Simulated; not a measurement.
# Monolayer H-MoTe2: surface electronic structure, part 3 of 4

Aim: the bands that angle-resolved photoemission would see on monolayer H-MoTe2, and the vacuum level.

Measurements to set the runs against:
- Band energy, valence band maximum at K minus valence band top at Gamma: 0.615 eV (ARPES (He I, 21.2 eV); pristine exfoliated monolayer, measured at 30-40 K). “Direct Measurement of the Electronic Structure and band gap nature of atomic-layer-thick 2H-MoTe2”, 2020, arxiv:2001.05894.
- Spin–orbit splitting, valence band spin splitting at K: 212 meV (ARPES, Gaussian fit of EDC; pristine exfoliated monolayer, measured at 30-40 K). “Direct Measurement of the Electronic Structure and band gap nature of atomic-layer-thick 2H-MoTe2”, 2020, arxiv:2001.05894.

DFT, PBEsol, plane-wave PAW, default files, scalar-relativistic (the session's first sound run).

So far, gap on the k-mesh (eV): step 3 (relaxing the atoms) 1.03.

## 4. Bands by layer (continued)

Shapes are the site's partial DOS without matrix elements, which overweights lines from ligand s bands. The intensity, Mo L-beta2 by emission energy less the core level's binding energy, zero at the valence-band maximum; read off at these points:

| emission energy less the core level's binding energy (eV) | intensity, Mo L-beta2 (% of the unpolarised maximum) |
| --- | --- |
| -14.00 | 2.30 |
| -13.50 | 2.76 |
| -13.00 | 3.39 |
| -12.50 | 4.30 |
| -12.00 | 5.59 |
| -11.50 | 7.26 |
| -11.00 | 8.96 |
| -10.50 | 9.86 |
| -10.00 | 9.39 |
| -9.50 | 8.22 |
| -9.00 | 7.34 |
| -8.50 | 7.07 |
| -8.00 | 7.40 |
| -7.50 | 8.32 |
| -7.00 | 9.95 |
| -6.50 | 12.6 |
| -6.00 | 16.9 |
| -5.50 | 23.7 |
| -5.00 | 33.2 |
| -4.50 | 43.7 |
| -4.00 | 52.8 |
| -3.50 | 62.2 |
| -3.00 | 73.2 |
| -2.50 | 83.9 |
| -2.00 | 92.5 |
| -1.50 | 98.7 |
| -1.21 | 100.0 |
| -1.00 | 99.5 |
| -0.50 | 90.9 |
| 0.00 | 68.4 |
| 0.50 | 43.9 |
| 1.00 | 27.9 |

Shapes are the site's partial DOS without matrix elements, which overweights lines from ligand s bands. Emission peaks, by row:

| line | energy (eV) | height (%) |
| --- | --- | --- |
| Mo L-beta2 | -10.44 | 9.878 |
| Mo L-beta2 | -1.186 | 100 |

Broadened DOS, unweighted empty DOS against E, zero at the valence-band maximum; read off at these points:

| E (eV) | broadened DOS, unweighted empty DOS (states/eV/cell) |
| --- | --- |
| -0.96 | 0 |
| -0.76 | 0 |
| -0.66 | 0 |
| -0.46 | 0 |
| -0.26 | 0 |
| -0.16 | 0 |
| 0.04 | 5.5e-6 |
| 0.24 | 1.8e-4 |
| 0.34 | 8.1e-4 |
| 0.54 | 0.0105 |
| 0.74 | 0.0814 |
| 0.84 | 0.192 |
| 1.04 | 0.782 |
| 1.24 | 2.06 |
| 1.34 | 2.84 |
| 1.54 | 3.94 |
| 1.64 | 4.09 |
| 1.74 | 4.01 |
| 1.84 | 3.83 |
| 2.04 | 3.60 |
| 2.24 | 3.40 |
| 2.44 | 2.65 |
| 2.54 | 2.23 |
| 2.74 | 1.67 |
| 2.94 | 1.46 |
| 3.04 | 1.51 |
| 3.24 | 1.99 |
| 3.44 | 2.73 |
| 3.54 | 2.95 |
| 3.74 | 2.60 |
| 3.94 | 1.64 |
| 4.04 | 1.25 |
| 4.24 | 0.925 |
| 4.44 | 0.936 |
| 4.54 | 1.00 |
| 4.74 | 1.31 |
| 4.94 | 1.70 |
| 5.04 | 1.80 |
| 5.24 | 1.76 |

The spectra weight each projected shell by its atomic cross section (Dirac–Hartree–Slater) and angular factor, for linear light with the analyser at 0° from the polarisation. Broadening, on top of any smearing of the DOS itself: a Gaussian of 0.45 eV and a Lorentzian of 0.05 eV plus 0.08 times the binding energy (full widths), Fermi edge at 20 K. Each atom is damped by exp[−depth/(λ cos θ)], θ = 60° from the normal, λ from the universal curve. Curves are cut 10 eV under the photon energy, above any shell that the free atom's threshold puts out of reach, or at the lower edge of the window: 11.2 eV at 21.2 eV, 14.3 eV at 100 eV, 14.3 eV at 400 eV, 14.3 eV at 1486.7 eV and 14.3 eV at 8047.8 eV. A star in tables and legends marks shells that hold the states left over by the projection (1.1 % of the filled ones), a stand-in for orbitals that the files don't project on. Dipole terms alone, which is rough above 3 keV; no background, satellites or final-state effects.

Share of each shell in the spectrum's area (%), by photon energy:

| shell | 21.2 eV | 100 eV | 400 eV | 1486.7 eV | 8047.8 eV |
| --- | --- | --- | --- | --- | --- |
| Te 5s | 0.2 | 68.5 | 18.9 | 26.9 | 53.1 |
| Te 5p | 48.2 | 24.0 | 23.2 | 41.1 | 41.5 |
| Mo 5s | 0.0 | 3.0 | 0.8 | 1.1 | 1.9 |
| Mo 4d | 51.5 | 3.1 | 56.8 | 30.5 | 3.4 |

Regions along c: top from 10.6 to 15.1 Å, middle from 8.4 to 10.2 Å.

States with weight above 0.08 nearest the zero at K of the zone, within the window kept, -5.4 to 4.2 eV (levels that the program groups as degenerate share a row):

| E (eV) | weight, total | weight, top | weight, middle |
| --- | --- | --- | --- |
| -4.31 | 1.00 | 0.30 | 0.16 |
| -3.77 | 1.00 | 0.28 | 0.26 |
| -2.92 | 1.00 | 0.24 | 0.47 |
| -2.85 | 1.00 | 0.38 | 0.07 |
| -1.62 | 1.00 | 0.24 | 0.40 |
| 0.00 | 1.00 | 0.08 | 0.80 |
| 1.03 | 1.00 | 0.03 | 0.83 |
| 2.02 | 1.00 | 0.23 | 0.51 |
| 2.56 | 1.00 | 0.09 | 0.74 |
| 4.12 | 1.00 | 0.14 | 0.57 |

States with weight above 0.08 nearest the zero at Γ of the zone, within the window kept, -5.4 to 4.2 eV (levels that the program groups as degenerate share a row):

| E (eV) | weight, total | weight, top | weight, middle |
| --- | --- | --- | --- |
| -4.93 | 1.00 | 0.22 | 0.50 |
| -1.74 | 2.00 | 0.14 | 1.50 |
| -1.55 | 1.00 | 0.32 | 0.18 |
| -0.92 | 2.00 | 0.20 | 1.24 |
| -0.33 | 1.00 | 0.16 | 0.49 |
| 3.09 | 2.00 | 0.61 | 0.49 |
| 3.40 | 2.00 | 0.64 | 0.53 |

States with weight above 0.08 nearest the zero at M of the zone, within the window kept, -5.4 to 4.2 eV (levels that the program groups as degenerate share a row):

| E (eV) | weight, total | weight, top | weight, middle |
| --- | --- | --- | --- |
| -3.32 | 1.00 | 0.21 | 0.52 |
| -2.33 | 1.00 | 0.16 | 0.47 |
| -1.50 | 1.00 | 0.28 | 0.33 |
| -0.70 | 1.00 | 0.13 | 0.59 |
| -0.36 | 1.00 | 0.28 | 0.25 |
| 1.39 | 1.00 | 0.05 | 0.85 |
| 1.75 | 1.00 | 0.06 | 0.80 |
| 3.38 | 1.00 | 0.20 | 0.46 |
| 3.79 | 1.00 | 0.27 | 0.41 |
| 4.00 | 1.00 | 0.26 | 0.39 |

The largest force component on a free atom is 0.049 eV/Å, a little over the usual target of 0.03 eV/Å.

## 5. With spin–orbit coupling

This step: DFT, PBEsol, plane-wave PAW, default files, with spin-orbit coupling.

Spin–orbit coupling splits and shifts levels of heavy atoms, so the bands are solved again with spinors.

input.yaml reads:

```yaml
crystal:
  lattice:
    - [3.5613831953, 3.0e-10, 0.0]
    - [-1.7806915979, 3.0842483196, 0.0]
    - [0.0, 0.0, 18.5831670417]
  atoms:
    - { symbol: Te, position: [0.6666666667, 0.3333333333, 0.5954355524] }
    - { symbol: Mo, position: [0.3333333333, 0.6666666667, 0.5000089243] }
    - { symbol: Te, position: [0.6666666667, 0.3333333333, 0.4045759693] }
kpoints:
  mp_grid: { grid: [12, 12, 1] }
  band_path:
    path:
      - [0.3333333333333, 0.3333333333333, 0.0]
      - [0.0, 0.0, 0.0]
      - [0.5, 0.0, 0.0]
      - [0.3333333333333, 0.3333333333333, 0.0]
    npoints: 20
scf:
  occupations: { method: fermi_dirac, width: 0.02 }
  n_extra_bands: 16
hamiltonian:
  xc: pbesol
  pseudopotentials: { kind: paw_fr }
output:
  forces: true
  write_potential: true
  volumetric_format: []
  fatbands: true
magnetization:
  noncollinear: true
  spin_orbit: true
```

Started as:

```sh
$ dft run input.yaml --threads 2 --pin off --max-ram 4096MiB --backend cpu --events-out ev --progress --plain --runs-dir out
```

Numbers of over 12 decimals in the logs are rounded to 6 here.

Output:

```text
[...]
non-collinear run that drives no moment, with spin-orbit: no starting moment large enough to seed its density (crystal.atoms[].spin), no starting occupations that ask for one, no magnetisation constraint and no magnetic field, so the semilocal B_xc is pinned to zero
Crystal: 3 atoms, lattice volume = 204.121 Å³
Basis set: ecut = 420 eV, 3945 PW (Γ), exchange–correlation on 48×48×250 points (8 copies of the dense FFT grid, shifted against one another)
Bands: 62, of which v1, the nominal top of the filled ones, is band 46 counted from 1 (45 counted from 0)
Symmetry: 12 space group operations + 12 with time reversal
[...]
k-points: 19 of 144 (time reversal used)
Projection manifold: j_resolved (fully-relativistic pseudo-atomic orbitals)
[...]
SCF iter   1: F=—  HF=-18708.452453 eV  |F-HF|=—  |Δ(HF+E_count)|=         —  Δρ=3.16e-2  dr2=2.77e0  dr2_m=0.00e0 (ungated)  ethr=3.10e-3  |M|=0.00e0 ∫|m|=0.00e0 μB  |m|>n=0.0e0 m-floor=0.0e0 τ_xc=0.0e0  β_m=0.30  ⟨swp⟩=10.9  Hψ=7009  notcnv=0  defer=37
[...]
spin=Noncollinear: Resta preconditioning applied to the charge; magnetization (m_x, m_y, m_z) channels mix plain (no charge-response kernel on spin).
SCF iter   2: F=—  HF=-18707.908986 eV  |F-HF|=—  |Δ(HF+E_count)|=   5.43e-1  Δρ=1.36e-2  dr2=8.91e-1  dr2_m=0.00e0 (ungated)  ethr=3.10e-3  |M|=0.00e0 ∫|m|=0.00e0 μB  |m|>n=0.0e0 m-floor=0.0e0 τ_xc=0.0e0  β_m=0.34  ⟨swp⟩=2.4  Hψ=1760  notcnv=0  defer=162
[...]
SCF iter   9: F=-18707.692520 eV  HF=-18707.692520 eV  |F-HF|=3.45e-9  |Δ(HF+E_count)|=  4.91e-10  Δρ=1.07e-6  dr2=5.36e-9  dr2_m=0.00e0 (ungated)  ethr=2.17e-10  |M|=0.00e0 ∫|m|=0.00e0 μB  |m|>n=0.0e0 m-floor=0.0e0 τ_xc=0.0e0  ⟨swp⟩=20.4  Hψ=10449  notcnv=0
SCF 1 converged in 9 iterations: F = -18707.692520 eV  dr2 = 5.36e-9
[...]
SCF converged after 9 iterations
Magnetization: |M| = 0.0000 μB,  M = (+0.0000, +0.0000, +0.0000) μB
Absolute magnetization: 0.0000 μB (∫|m|)
  site 0: m = (+0.0000, +0.0000, +0.0000) μB, |m| = 0.0000 μB  (R = 1.12 Å)
  site 1: m = (+0.0000, +0.0000, +0.0000) μB, |m| = 0.0000 μB  (R = 1.12 Å)
  site 2: m = (+0.0000, +0.0000, +0.0000) μB, |m| = 0.0000 μB  (R = 1.12 Å)
Free energy (F): -18707.692520 eV
[...]
Internal energy: -18707.692520 eV  (E = F + TS)
E sigma→0 (E₀):  -18707.692520 eV
Fermi energy:    1.852729 eV
[...]
--- Forces (eV/Å), atoms counted from 1 ---
  atom   1  Te    -0.00000000    -0.00000000     0.05861986
  atom   2  Mo     0.00000000     0.00000000     0.00000000
  atom   3  Te    -0.00000000    -0.00000000    -0.05861986
  max |Σ_I F_I| component: 9.25e-18 eV/Å
--- Band table (eV; the first three rows and the last of 19) ---
  k-point 0: bands = [... 42 lower, 0.4876, 0.4876, 0.9891, 0.9891, 4.0390, 4.0390, 4.3906, 4.3906, ... 12 higher]
  k-point 1: bands = [... 42 lower, 0.5425, 0.5425, 0.9754, 0.9754, 3.8572, 3.8572, 4.0309, 4.0309, ... 12 higher]
  k-point 2: bands = [... 42 lower, 0.5441, 0.5441, 0.8738, 0.8738, 3.3054, 3.3054, 3.4899, 3.4899, ... 12 higher]
  k-point 18: bands = [... 42 lower, -0.3478, -0.3220, 1.1871, 1.4077, 2.3011, 2.3347, 3.2785, 3.3419, ... 12 higher]
```

Wall time 2.1 min (2 threads of Intel Xeon Platinum 8375C at 2.90GHz (Ice Lake), shared host); peak memory 1.2 GiB; 4.1 min of CPU time.

This step gave:

```yaml
free_energy: -18707.6925 eV
fermi_energy: 1.853 eV
gap_on_the_k_mesh: 0.8935 eV
gap_on_the_path: 0.8935 eV
least_direct_gap_on_the_path: 0.8935 eV
valence_top_on_path: 0 eV
ionisation_potential_upper_face: 4.886 eV
upper_vacuum_level_less_the_lowest_empty_level_kohn_sham_affinity: 3.993 eV
ionisation_potential_lower_face: 4.886 eV
```

Electronic bands along the path, in eV, zero at the valence-band maximum; v1 is the highest filled band, c1 the lowest empty one:

| point | v4 | v3 | v2 | v1 | c1 | c2 | c3 | c4 |
| --- | --- | --- | --- | --- | --- | --- | --- | --- |
| K | -1.75 | -1.73 | -0.22 | 0.00 | 0.89 | 0.93 | 1.87 | 1.93 |
| halfway | -1.08 | -0.72 | -0.65 | -0.60 | 1.25 | 1.34 | 1.68 | 1.78 |
| Γ | -0.92 | -0.92 | -0.42 | -0.42 | 2.63 | 2.63 | 2.98 | 2.98 |
| halfway | -1.03 | -1.03 | -0.81 | -0.81 | 1.48 | 1.48 | 2.04 | 2.04 |
| M | -0.83 | -0.83 | -0.44 | -0.44 | 1.26 | 1.26 | 1.64 | 1.64 |
| halfway | -1.58 | -1.57 | -0.40 | -0.22 | 1.23 | 1.24 | 1.84 | 1.95 |
| K | -1.75 | -1.73 | -0.22 | 0.00 | 0.89 | 0.93 | 1.87 | 1.93 |

Side by side:

| quantity | this run | base run | difference |
| --- | --- | --- | --- |
| ionisation potential, upper face (eV) | 4.8865 | 5.0225 | -0.136 |
| upper vacuum level less the lowest empty level (Kohn–Sham affinity) (eV) | 3.993 | 3.9944 | -0.00140 |
| gap on the k-mesh (eV) | 0.89349 | 1.0281 | -0.135 |

One result that differs is the gap on the k-mesh, 0.893 eV against 1.03 eV.

## 6. A slab without images along the normal

This step: DFT, PBEsol, plane-wave PAW, default files, scalar-relativistic.

Cutting the Coulomb interaction along the normal removes the images by another route.

input.yaml reads:

```yaml
crystal:
  lattice:
    - [3.5613831953, 3.0e-10, 0.0]
    - [-1.7806915979, 3.0842483196, 0.0]
    - [0.0, 0.0, 18.5831670417]
  atoms:
    - { symbol: Te, position: [0.6666666667, 0.3333333333, 0.5954355524] }
    - { symbol: Mo, position: [0.3333333333, 0.6666666667, 0.5000089243] }
    - { symbol: Te, position: [0.6666666667, 0.3333333333, 0.4045759693] }
  periodic: [true, true, false]
kpoints:
  mp_grid: { grid: [12, 12, 1] }
scf:
  occupations: { method: fermi_dirac, width: 0.02 }
  n_extra_bands: 8
hamiltonian:
  xc: pbesol
  pseudopotentials: { kind: paw }
output:
  forces: true
  write_potential: true
  volumetric_format: []
  dos:
    projected: true
    de: 0.05
    e_range: [-30, 12]
    method: { smearing: { sigma: 0.12, scheme: gaussian } }
```

Output:

```text
Warning: crystal.periodic: the lattice vector that does not repeat stood 0.000° off the slab's normal, 18.583 Å along it as the deck builds it. The run solves the slab on a vector along the normal, 30.894 Å long, with every atom where it was (on the deck's vector they left 15.04 Å outside them, and the widest stretch free of ions among them is 1.77 Å). A fractional position that the run reports is one of the run's ce [...]
[...]
crystal.periodic: the lattice vector that does not repeat stood 0.000° off the slab's normal, 18.583 Å along it as the deck builds it. The run solves the slab on a vector along the normal, 30.894 Å long, with every atom where it was (on the deck's vector they left 15.04 Å outside them, and the widest stretch free of ions among them is 1.77 Å). A fractional position that the run reports is one of the run's cell, which [...]
[...]
Crystal: 3 atoms, lattice volume = 339.341 Å³
Basis set: ecut = 420 eV, 6529 PW (Γ), exchange–correlation on 48×48×432 points (8 copies of the dense FFT grid, shifted against one another)
Bands: 31, of which v1, the nominal top of the filled ones, is band 23 counted from 1 (22 counted from 0)
Symmetry: 12 space group operations
[...]
k-points: 19 of 144 (time reversal used)
[...]
SCF iter   1: F=—  HF=-18701.241723 eV  |F-HF|=—  |Δ(HF+E_count)|=         —  Δρ=2.57e-3  dr2=1.09e-2  ethr=1.77e-3  ⟨swp⟩=16.2  Hψ=4709  notcnv=0
[...]
SCF iter   8: F=-18701.247814 eV  HF=-18701.247814 eV  |F-HF|=1.32e-8  |Δ(HF+E_count)|=   2.83e-7  Δρ=1.34e-6  dr2=4.96e-9  ethr=2.17e-10  ⟨swp⟩=26.4  Hψ=6214  notcnv=0
SCF 1 converged in 8 iterations: F = -18701.247814 eV  dr2 = 4.96e-9
[...]
SCF converged after 8 iterations
Free energy (F): -18701.247814 eV
[...]
Internal energy: -18701.247814 eV  (E = F + TS)
E sigma→0 (E₀):  -18701.247814 eV
Fermi energy:    -4.508415 eV
[...]
--- Forces (eV/Å), atoms counted from 1 ---
  atom   1  Te    -0.00000000     0.00000000     0.04916979
  atom   2  Mo    -0.00000000     0.00000000     0.00000000
  atom   3  Te    -0.00000000     0.00000000    -0.04916979
  max |Σ_I F_I| component: 2.31e-17 eV/Å
--- Band table (eV; the first three rows and the last of 19) ---
  k-point 0: bands = [... 19 lower, -6.5753, -5.9463, -5.9463, -5.3548, -1.9344 (-1.9344°), -1.9344 (-1.9344°), -1.6204 (-1.6204°), -1.6204 (-1.6204°), ... 4 higher]
  k-point 1: bands = [... 19 lower, -6.6849, -6.0726, -5.7942, -5.3718, -2.3155, -2.1573, -1.8437 (-1.8437°), -1.8269 (-1.8269°), ... 4 higher]
  k-point 2: bands = [... 19 lower, -6.4639, -6.3825, -5.7611, -5.4793, -2.9711, -2.7980, -2.3047, -1.6420, ... 4 higher]
  k-point 18: bands = [... 19 lower, -7.9448, -7.8680, -6.6399, -5.0225, -3.9944, -3.0049, -2.4578, -0.9027, ... 4 higher]
  ° read free of the cell's end (the report's vacuum.weakly_bound_levels)
```

Run time: 16 s. Hardware: 2 threads; peak memory 0.63 GiB; 32 s of CPU time.

Numbers from this step:

| Quantity | Value |
| --- | --- |
| free energy | -18701.2478 eV |
| Fermi energy | -4.508 eV |
| gap on the k-mesh | 1.028 eV |
| ionisation potential, upper face | 5.022 eV |
| upper vacuum level less the lowest empty level (Kohn–Sham affinity) | 3.994 eV |
| ionisation potential, lower face | 5.022 eV |

Maxima picked by a test of local sharpness, so broad peaks and shoulders can be missing; peaks within 0.45 eV of a curve's cut are left out. Valence peaks, by row:

| photon energy (eV) | binding energy (eV) | height (% of the maximum within 13 eV) | main shell | its share (%) |
| --- | --- | --- | --- | --- |
| 21.2 | 10.54 | 9.775 | Mo 4d | 80.16 |
| 21.2 | 4.336 | 59.38 | Te 5p | 56.39 |
| 21.2 | 2.436 | 77.66 | Mo 4d | 58.58 |
| 21.2 | 1.286 | 100 | Mo 4d | 58.25 |
| 21.2 | 0.6359 | 96.87 | Mo 4d | 67.31 |
| 60 | 10.59 | 39.18 | Te 5s | 70.89 |
| 60 | 4.336 | 48.25 | Mo 4d | 71.2 |
| 60 | 1.336 | 94.49 | Mo 4d | 82.22 |
| 60 | 0.5859 | 100 | Mo 4d | 87.89 |
| 1254 | 10.64 | 68.02 | Te 5s | 86.97 |
| 1254 | 4.336 | 63.68 | Te 5p | 61.31 |
| 1254 | 2.586 | 77.98 | Te 5p | 50.55 |
| 1254 | 1.286 | 100 | Te 5p | 48.54 |
| 1487 | 10.64 | 73.71 | Te 5s | 88.5 |
| 1487 | 4.336 | 65.45 | Te 5p | 65.07 |
| 1487 | 1.286 | 100 | Te 5p | 52.95 |
| 5950 | 10.69 | 100 | Te 5s | 96.16 |
| 5950 | 4.386 | 47.77 | Te 5p | 82.88 |
| 5950 | 3.186 | 57.89 | Te 5p | 75.18 |
| 5950 | 1.286 | 61.34 | Te 5p | 80.27 |

From the valence-band maximum. The planar mean, electrostatic potential by z:

| z (Å) | planar mean, electrostatic potential (eV) |
| --- | --- |
| 0 | 5.02 |
| 1 | 5.02 |
| 2 | 5.02 |
| 3 | 5.02 |
| 4 | 5.02 |
| 5 | 4.97 |
| 6 | 4.09 |
| 7 | -2.83 |
| 8 | -3.61 |
| 9 | -11.8 |
| 10 | -5.77 |
| 11 | 0.354 |
| 12 | 0.0726 |
| 13 | 4.73 |
| 14 | 5.00 |
| 15 | 5.02 |
| 16 | 5.02 |
| 17 | 5.02 |
| 18 | 5.02 |
| 19 | 5.02 |
| 20 | 5.02 |
| 21 | 5.02 |
| 22 | 5.02 |
| 23 | 5.02 |
| 24 | 5.02 |
| 25 | 5.02 |
| 26 | 5.02 |
| 27 | 5.02 |
| 28 | 5.02 |
| 29 | 5.02 |
| 30 | 5.02 |

Spectra as before, but with a recipe of its own (widths, and in some runs the light), which changes peak heights and what is resolved: Gaussian 0.6 eV, Lorentzian 0.2 eV plus 0.03 times the binding energy, linear light, analyser at 30°, emission 30° from the normal, Fermi edge at 300 K; some photon energies differ too.

The two runs compared:

| quantity | this run | base run | difference |
| --- | --- | --- | --- |
| gap on the k-mesh (eV) | 1.0281 | 1.0281 | 3.0e-7 |

The ionisation potential, upper vacuum level less the lowest empty level (Kohn–Sham affinity) and gap on the k-mesh move by 0.00 eV at most against the base run, and the converged energy is the same to the last digits.

(Continued in part 4 of 4.)

[Logs are printed without paths, hosts, clocks, repeated set-up lines and the standing remarks that a program may print on its own settings, such as how far it seeks lower states.]

[Hosts, paths, dates, database ids (printed as entryN), source tags and the programs' standing remarks are cut or masked in the printed files.]

[Maps of the electrostatic potential energy from the program leave out the sawtooth potential of an applied field or a dipole correction, so their vacuum need not be flat; work functions include it.]
